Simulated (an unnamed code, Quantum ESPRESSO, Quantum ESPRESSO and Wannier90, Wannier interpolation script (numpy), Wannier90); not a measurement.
# ZrRh: intrinsic spin Hall effect

How well does ZrRh turn a charge current into a spin current?

Main program and level: Quantum ESPRESSO and Wannier90; PBEsol, plane waves, spinors with spin–orbit coupling; Wannier interpolation.

## 1. The structure

The structure is tetragonal, space group P4/mmm (No. 123). Conventional cell: a = 3.246 Å, b = 3.246 Å, c = 3.351 Å, α = 90.00°, β = 90.00°, γ = 90.00°. Zr has 8 Rh at 2.84 Å nearest. Rh has 8 Zr at 2.84 Å nearest. Farther neighbours are not listed.

The cell is taken from the Materials Project. The cell comes from a database of computed structures and need not be a phase that has been made.

## 2. Self-consistent run

Without spin–orbit coupling the spin Hall conductivity of a non-magnetic crystal vanishes, so the run uses two-component states. It also sets the energy scale for the windows of the Wannier step.

Contents of scf.in:

```
&control
  calculation = 'scf', prefix = 'w', outdir = './tmp', pseudo_dir = './pseudo'
/
&system
  ibrav = 0, nat = 2, ntyp = 2
  ecutwfc = 75
  occupations = 'smearing', smearing = 'fd', degauss = 0.003675
  nbnd = 55
  noncolin = .true., lspinorb = .true.
/
&electrons
  conv_thr = 1e-09, mixing_beta = 0.4, mixing_mode = 'plain', electron_maxstep = 100
/
CELL_PARAMETERS angstrom
 3.24624209 0.00000000 0.00000000
 0.00000000 3.24624209 0.00000000
 0.00000000 0.00000000 3.35126368
ATOMIC_SPECIES
 Zr 1.0 Zr.upf
 Rh 1.0 Rh.upf
ATOMIC_POSITIONS crystal
 Zr 0.00000000 0.00000000 0.50000000
 Rh 0.50000000 0.50000000 0.00000000
K_POINTS automatic
 7 7 6 0 0 0
```

The run is started by

```bash
$ OMP_NUM_THREADS=1 mpirun -n 2 pw.x -nk 2 -in scf.in > scf.out
```

The program printed:

```text
[excerpt: banner, timings and solver notes left out]
Program PWSCF v.7.5 starts
     bravais-lattice index     =            0
     lattice parameter (alat)  =       6.1345  a.u.
     unit-cell volume          =     238.3236 (a.u.)^3
     number of atoms/cell      =            2
     number of atomic types    =            2
     number of electrons       =        29.00
     number of Kohn-Sham states=           55
     kinetic-energy cutoff     =      75.0000  Ry
     charge density cutoff     =     300.0000  Ry
     scf convergence threshold =      1.0E-09
     mixing beta               =       0.4000
     number of iterations used =            8  plain     mixing
     Exchange-correlation= PBESOL
                           (   1   4  10   8   0   0   0)
     Non magnetic calculation with spin-orbit
     celldm(1)=   6.134508  celldm(2)=   0.000000  celldm(3)=   0.000000
     celldm(4)=   0.000000  celldm(5)=   0.000000  celldm(6)=   0.000000
     crystal axes: (cart. coord. in units of alat)
               a(1) = (   1.000000   0.000000   0.000000 )
               a(2) = (   0.000000   1.000000   0.000000 )
               a(3) = (   0.000000   0.000000   1.032352 )
     reciprocal axes: (cart. coord. in units 2 pi/alat)
               b(1) = (  1.000000  0.000000  0.000000 )
               b(2) = (  0.000000  1.000000  0.000000 )
               b(3) = (  0.000000  0.000000  0.968662 )
     PseudoPot. # 1 for Zr read from file:
     ./pseudo/Zr.upf
     Pseudo is Norm-conserving + core correction, Zval = 12.0
     Generated using ONCVPSP code by D. R. Hamann
     PseudoPot. # 2 for Rh read from file:
     ./pseudo/Rh.upf
     Pseudo is Norm-conserving + core correction, Zval = 17.0
     Generated using ONCVPSP code by D. R. Hamann
     atomic species   valence    mass     pseudopotential
     Zr               12.00     1.00000     Zr( 1.00)
     Rh               17.00     1.00000     Rh( 1.00)
     16 Sym. Ops., with inversion, found
   Cartesian axes
     site n.     atom                  positions (alat units)
         1        Zr     tau(   1) = (   0.0000000   0.0000000   0.5161759  )
         2        Rh     tau(   2) = (   0.5000000   0.5000000   0.0000000  )
     number of k points=    40  Fermi-Dirac smearing, width (Ry)=  0.0037
                       cart. coord. in units 2pi/alat
        k(    1) = (   0.0000000   0.0000000   0.0000000), wk =   0.0034014
        k(    2) = (   0.0000000   0.0000000   0.1614437), wk =   0.0068027
[... cut ...]
   -26.9000 -26.9000 -10.0756 -10.0756  -8.4374  -8.4374  -8.2054  -8.2054
    13.7981  13.7981  13.9090  13.9090  14.7137  14.7137  14.8404  14.8404
    16.9521  16.9521  17.6112  17.6112  18.6610  18.6610  18.8745  18.8745
    20.6294  20.6294  22.5898  22.5898  23.3074  23.3074  24.5344  24.5344
    27.6183  27.6183  28.7435  28.7435  30.3365  30.3365  30.6129  30.6129
    31.8663  31.8663  34.7287  34.7287  39.7200  39.7205  39.9111
          k = 0.4286 0.4286 0.3229 (  2598 PWs)   bands (ev):
   -60.1736 -60.1736 -30.8372 -30.8372 -30.6442 -30.6442 -26.9281 -26.9281
   -26.9129 -26.9129 -10.1155 -10.1155  -8.4297  -8.4297  -8.3367  -8.3367
    14.4957  14.4957  14.8161  14.8161  14.8993  14.8993  15.2737  15.2737
    16.4800  16.4800  16.5971  16.5971  17.9546  17.9546  18.1193  18.1193
    21.7917  21.7917  22.7428  22.7428  25.0272  25.0272  25.4707  25.4707
    26.6034  26.6034  28.4751  28.4751  29.7286  29.7286  30.7295  30.7295
    31.0174  31.0174  32.5512  32.5512  39.4472  39.5310  39.5312
          k = 0.4286 0.4286-0.4843 (  2598 PWs)   bands (ev):
   -60.1731 -60.1731 -30.8372 -30.8372 -30.6388 -30.6388 -26.9267 -26.9267
   -26.9193 -26.9193 -10.1376 -10.1376  -8.4258  -8.4258  -8.3982  -8.3982
    14.8845  14.8845  14.9494  14.9494  15.1228  15.1228  15.9757  15.9757
    16.1106  16.1106  16.3515  16.3515  17.4095  17.4095  17.7761  17.7761
    22.8068  22.8068  22.8500  22.8500  24.3723  24.3723  26.5266  26.5266
    26.7728  26.7728  27.9303  27.9303  29.7921  29.7921  30.1740  30.1740
    30.7151  30.7151  31.1823  31.1823  41.1280  41.1280  41.3329
     the Fermi energy is    18.4337 ev
!    total energy              =    -335.71766255 Ry
     estimated scf accuracy    <          8.1E-10 Ry
     smearing contrib. (-TS)   =      -0.00137604 Ry
     internal energy E=F+TS    =    -335.71628651 Ry
     The total energy is F=E-TS. E is the sum of the following terms:
     one-electron contribution =     -87.35675068 Ry
     hartree contribution      =      60.13950526 Ry
     xc contribution           =     -57.57937710 Ry
     ewald contribution        =    -250.91966399 Ry
     convergence has been achieved in   9 iterations
     XML data file, charge density, pseudopotentials, collected wavefunctions
     Called by init_run:
     Called by electrons:
     Called by c_bands:
     Called by *egterg:
     Called by h_psi:
                                        0.00s GPU  (     644 calls)
     General routines
     Parallel routines
=------------------------------------------------------------------------------=
   JOB DONE.
=------------------------------------------------------------------------------=
=------------------------------------------------------------------------------=
   JOB DONE.
=------------------------------------------------------------------------------=
```

Elapsed: 79 s, on 2 MPI ranks of Arm Neoverse V1, shared host.

Numbers from this step:

```
Fermi energy : 18.43 eV
```

The run, held to time reversal, converged; its Fermi energy lies at 18.43 eV on this program's zero.

## 3. States along a path

A path that lies mostly off the mesh serves as the test of the interpolation.

Contents of bands.in:

```
&control
  calculation = 'bands', prefix = 'w', outdir = './tmp', pseudo_dir = './pseudo', verbosity = 'low'
/
&system
  ibrav = 0, nat = 2, ntyp = 2
  ecutwfc = 75
  occupations = 'smearing', smearing = 'fd', degauss = 0.003675
  nbnd = 55
  noncolin = .true., lspinorb = .true.
/
&electrons
  conv_thr = 1e-09, mixing_beta = 0.4, mixing_mode = 'plain', electron_maxstep = 100, diago_full_acc = .true.
/
CELL_PARAMETERS angstrom
 3.24624209 0.00000000 0.00000000
 0.00000000 3.24624209 0.00000000
 0.00000000 0.00000000 3.35126368
ATOMIC_SPECIES
 Zr 1.0 Zr.upf
 Rh 1.0 Rh.upf
ATOMIC_POSITIONS crystal
 Zr 0.00000000 0.00000000 0.50000000
 Rh 0.50000000 0.50000000 0.00000000
K_POINTS crystal_b
6
 0.00000000 0.00000000 0.00000000 10
 0.00000000 0.50000000 0.00000000 10
 0.50000000 0.50000000 0.00000000 10
 0.00000000 0.00000000 0.00000000 10
 0.00000000 0.00000000 0.50000000 10
 0.00000000 0.50000000 0.50000000 10
```

The run is started by

```bash
$ OMP_NUM_THREADS=1 mpirun -n 2 pw.x -nk 2 -in bands.in > bands.out
```

The program printed:

```text
[excerpt: banner, timings and solver notes left out]
[banner, memory and clock lines left out]
     bravais-lattice index     =            0
     lattice parameter (alat)  =       6.1345  a.u.
     unit-cell volume          =     238.3236 (a.u.)^3
     number of atoms/cell      =            2
     number of atomic types    =            2
     number of electrons       =        29.00
     number of Kohn-Sham states=           55
     kinetic-energy cutoff     =      75.0000  Ry
     charge density cutoff     =     300.0000  Ry
     Exchange-correlation= PBESOL
[...]
-60.1763 -60.1763 -30.8283 -30.8283 -30.6759 -30.6759 -26.9318 -26.9318
   -26.8902 -26.8902 -10.0447 -10.0447  -8.4416  -8.4416  -8.0893  -8.0893
    13.2379  13.2379  13.4912  13.4912  14.8445  14.8445  14.9476  14.9476
    17.2750  17.2750  18.0292  18.0292  19.4005  19.4005  19.5050  19.5050
    19.9651  19.9651  22.3838  22.3838  22.5270  22.5270  22.9557  22.9557
    28.2423  28.2423  28.8279  28.8279  30.0454  30.0454  30.1076  30.1076
    31.9968  31.9968  36.9113  36.9113  39.2148  39.2148  39.8216
     XML data file, pseudopotentials, collected wavefunctions
                                        0.00s GPU  (     976 calls)
                                        0.00s GPU  (     976 calls)
```

The job ended after 80 s (2 MPI ranks).

## 4. States on the Wannier mesh

This interface needs every point of a uniform mesh, without symmetry, and many empty states for the outer window.

Contents of nscf.in:

```
&control
  calculation = 'nscf', prefix = 'w', outdir = './tmp', pseudo_dir = './pseudo', verbosity = 'low'
/
&system
  ibrav = 0, nat = 2, ntyp = 2
  ecutwfc = 75
  occupations = 'smearing', smearing = 'fd', degauss = 0.003675
  nbnd = 90
  noncolin = .true., lspinorb = .true.
  nosym = .true., noinv = .true.
/
&electrons
  conv_thr = 1e-09, mixing_beta = 0.4, mixing_mode = 'plain', electron_maxstep = 100, diago_full_acc = .true.
/
CELL_PARAMETERS angstrom
 3.24624209 0.00000000 0.00000000
 0.00000000 3.24624209 0.00000000
 0.00000000 0.00000000 3.35126368
ATOMIC_SPECIES
 Zr 1.0 Zr.upf
 Rh 1.0 Rh.upf
ATOMIC_POSITIONS crystal
 Zr 0.00000000 0.00000000 0.50000000
 Rh 0.50000000 0.50000000 0.00000000
K_POINTS crystal
64
 0.0000000000 0.0000000000 0.0000000000 0.01562500
 0.0000000000 0.0000000000 0.2500000000 0.01562500
 0.0000000000 0.0000000000 0.5000000000 0.01562500
 ... (the rest of the uniform mesh)
```

The run is started by

```bash
$ OMP_NUM_THREADS=1 mpirun -n 2 pw.x -nk 2 -in nscf.in > nscf.out
```

The program printed:

```text
[excerpt: banner, timings and solver notes left out]
[banner, memory and clock lines left out]
     bravais-lattice index     =            0
     lattice parameter (alat)  =       6.1345  a.u.
     unit-cell volume          =     238.3236 (a.u.)^3
     number of atoms/cell      =            2
     number of atomic types    =            2
     number of electrons       =        29.00
     number of Kohn-Sham states=           90
     kinetic-energy cutoff     =      75.0000  Ry
     charge density cutoff     =     300.0000  Ry
[...]
38.5863  38.5863  44.0256  44.0256  44.2109  44.2109  44.5542  44.5542
    45.6370  45.6370  45.8288  45.8288  46.0698  46.0698  46.5972  46.5972
    49.5192  49.5192  50.3057  50.3057  54.0917  54.0917  54.4847  54.4847
    54.9852  54.9852  57.0387  57.0387  58.0149  58.0149  58.6065  58.6065
    59.2732  59.2732
     the Fermi energy is    18.1104 ev
     (compare with:    18.4337 eV, computed in scf)
     XML data file, pseudopotentials, collected wavefunctions
                                        0.00s GPU  (    1192 calls)
                                        0.00s GPU  (    1192 calls)
```

Wall time 3.5 min (2 MPI ranks); 6.9 min of CPU time.

## 5. The interface to Wannier90

Overlaps between neighbouring points give spreads and the position operator; the spin matrices serve the spin current.

Contents of pw2wan.in:

```
&inputpp
  outdir = './tmp', prefix = 'w', seedname = 'w'
  write_mmn = .true., write_amn = .true., write_spn = .true., spn_formatted = .true.
/
```

The run is started by

```bash
$ OMP_NUM_THREADS=1 mpirun -n 2 pw2wannier90.x -in pw2wan.in > pw2wannier90.out
```

The program printed:

```text
[excerpt: banner, timings and solver notes left out]
[banner, memory and clock lines left out]
     Reading nscf_save data
     ./tmp/w.save/
     IMPORTANT: XC functional enforced from input :
     Exchange-correlation= PBESOL
                           (   1   4  10   8   0   0   0)
     Any further DFT definition will be discarded
     Please, verify this is what you really want
     Reading collected, re-writing distributed wavefunctions
      Spin CASE ( non-collinear )
  Wannier mode is: standalone
  -----------------
  *** Reading nnkp
  -----------------
[...]
0.000000    0.000000    0.516176  1  1  1    1.000000
[... cut ...]
  *** Compute  A projections
  Number of local k points =       64
  AMN calculated
  ---------------
  *** Compute  M
  ---------------
  Number of local k points =       64
  MMN calculated
  ------------------
  *** Compute  Spin
  ------------------
  Number of local k points =       64
  SPIN calculated
  *** Orbital terms are not computed
  *** SHC terms are not computed
  ----------------
  *** Write bands
  ----------------
  *** Plot info is not printed
  *** Parity info is not printed
  ------------
  *** Stop pp
  ------------
     Internal routines:
     Internal routines:
```

It took 47 s on 2 MPI ranks; 93 s of CPU time.

## 6. Wannier90

The subspace is chosen for smoothness across the zone with the frozen states kept; with no localisation steps the functions are the projections of the trial orbitals on that subspace.

Contents of w.win:

```
num_wann = 36
num_bands = 74
exclude_bands = 1-16
dis_win_max = 56.23
dis_froz_max = 21.43
dis_num_iter = 100
dis_conv_tol = 1e-7
dis_mix_ratio = 0.8
num_iter = 0
conv_tol = 1e-6
conv_window = 4
num_print_cycles = 50
guiding_centres = true
spinors = true
spn_formatted = true
write_u_matrices = true
begin projections
f=0.000000,0.000000,0.500000:s;p;d
f=0.500000,0.500000,0.000000:s;p;d
end projections
begin unit_cell_cart
ang
 3.24624209 0.00000000 0.00000000
 0.00000000 3.24624209 0.00000000
 0.00000000 0.00000000 3.35126368
end unit_cell_cart
begin atoms_frac
Zr 0.00000000 0.00000000 0.50000000
Rh 0.50000000 0.50000000 0.00000000
end atoms_frac
mp_grid = 4 4 4
begin kpoints
 0.0000000000 0.0000000000 0.0000000000
 0.0000000000 0.0000000000 0.2500000000
 0.0000000000 0.0000000000 0.5000000000
 ... (the rest of the uniform mesh)
end kpoints
```

The run is started by

```bash
$ OMP_NUM_THREADS=1 mpirun -n 2 wannier90.x w > wannier90.out
```

The program printed:

```text
[excerpt: banners, tables of k-points and intermediate centres left out]
                                    SYSTEM
                                    ------
                              Lattice Vectors (Ang)
                    a_1     3.246242   0.000000   0.000000
                    a_2     0.000000   3.246242   0.000000
                    a_3     0.000000   0.000000   3.351264
                   Unit Cell Volume:      35.31591  (Ang^3)
                        Reciprocal-Space Vectors (Ang^-1)
                    b_1     1.935526   0.000000   0.000000
                    b_2     0.000000   1.935526   0.000000
                    b_3     0.000000   0.000000   1.874870
 *----------------------------------------------------------------------------*
 |   Site       Fractional Coordinate          Cartesian Coordinate (Ang)     |
 +----------------------------------------------------------------------------+
 | zr   1   0.00000   0.00000   0.50000   |    0.00000   0.00000   1.67563    |
 | rh   1   0.50000   0.50000   0.00000   |    1.62312   1.62312   0.00000    |
 *----------------------------------------------------------------------------*
                                ------------
                                K-POINT GRID
[... cut ...]
  WF centre and spread   18  ( -0.000000, -0.000000,  1.675632 )     1.12261323
  WF centre and spread   19  (  1.623121,  1.623121, -0.000000 )     1.99372614
  WF centre and spread   20  (  1.623121,  1.623121,  0.000000 )     1.99372614
  WF centre and spread   21  (  1.623121,  1.623121,  0.000000 )     2.04536196
  WF centre and spread   22  (  1.623121,  1.623121, -0.000000 )     2.04536196
  WF centre and spread   23  (  1.623121,  1.623121, -0.000000 )     2.01289778
  WF centre and spread   24  (  1.623121,  1.623121,  0.000000 )     2.01289778
  WF centre and spread   25  (  1.623121,  1.623121, -0.000000 )     2.01289778
  WF centre and spread   26  (  1.623121,  1.623121,  0.000000 )     2.01289778
  WF centre and spread   27  (  1.623121,  1.623121, -0.000000 )     0.81760804
  WF centre and spread   28  (  1.623121,  1.623121,  0.000000 )     0.81760804
  WF centre and spread   29  (  1.623121,  1.623121, -0.000000 )     0.79287883
  WF centre and spread   30  (  1.623121,  1.623121, -0.000000 )     0.79287883
  WF centre and spread   31  (  1.623121,  1.623121, -0.000000 )     0.79287883
  WF centre and spread   32  (  1.623121,  1.623121, -0.000000 )     0.79287883
  WF centre and spread   33  (  1.623121,  1.623121,  0.000000 )     0.81109879
  WF centre and spread   34  (  1.623121,  1.623121,  0.000000 )     0.81109879
  WF centre and spread   35  (  1.623121,  1.623121, -0.000000 )     0.79100302
  WF centre and spread   36  (  1.623121,  1.623121, -0.000000 )     0.79100302
  Sum of centres and spreads ( 29.216179, 29.216179, 30.161373 )    55.87007161
         Spreads (Ang^2)       Omega I      =    33.036627271
        ================       Omega D      =     0.000218233
                               Omega OD     =    22.833226106
    Final Spread (Ang^2)       Omega Total  =    55.870071609
 Writing checkpoint file w.chk... done
 *---------------------------------------------------------------------------*
 |                               PLOTTING                                    |
 *---------------------------------------------------------------------------*
 *===========================================================================*
 *===========================================================================*
 All done: wannier90 exiting
```

Hardware: 2 MPI ranks.

Wannier90's subspace iteration was stopped at its cap, which is common practice; the check of the interpolation is the first test of the model.

Numbers from this step:

- gauge-invariant spread: 33.04 Å²
- diagonal spread: 2.18e-4 Å²
- off-diagonal spread: 22.83 Å²
- total spread: 55.87 Å²

(Continued in part 2 of 2.)

[Logs and program files are shortened in this print: banners, set-up blocks, solver, clock and traceback lines can be left out without a mark of their own.]

[Logs are printed without paths, hosts, clocks, repeated set-up lines and the standing remarks that a program may print on its own settings, such as how far it seeks lower states.]

[Hosts, paths, dates, database ids (printed as entryN), source tags and the programs' standing remarks are cut or masked in the printed files.]

[Where a cell is said to come from a database of computed structures, the database is the Materials Project.]

[Lattice constants of own cells that a recipe calls measured were typed without a cited source.]
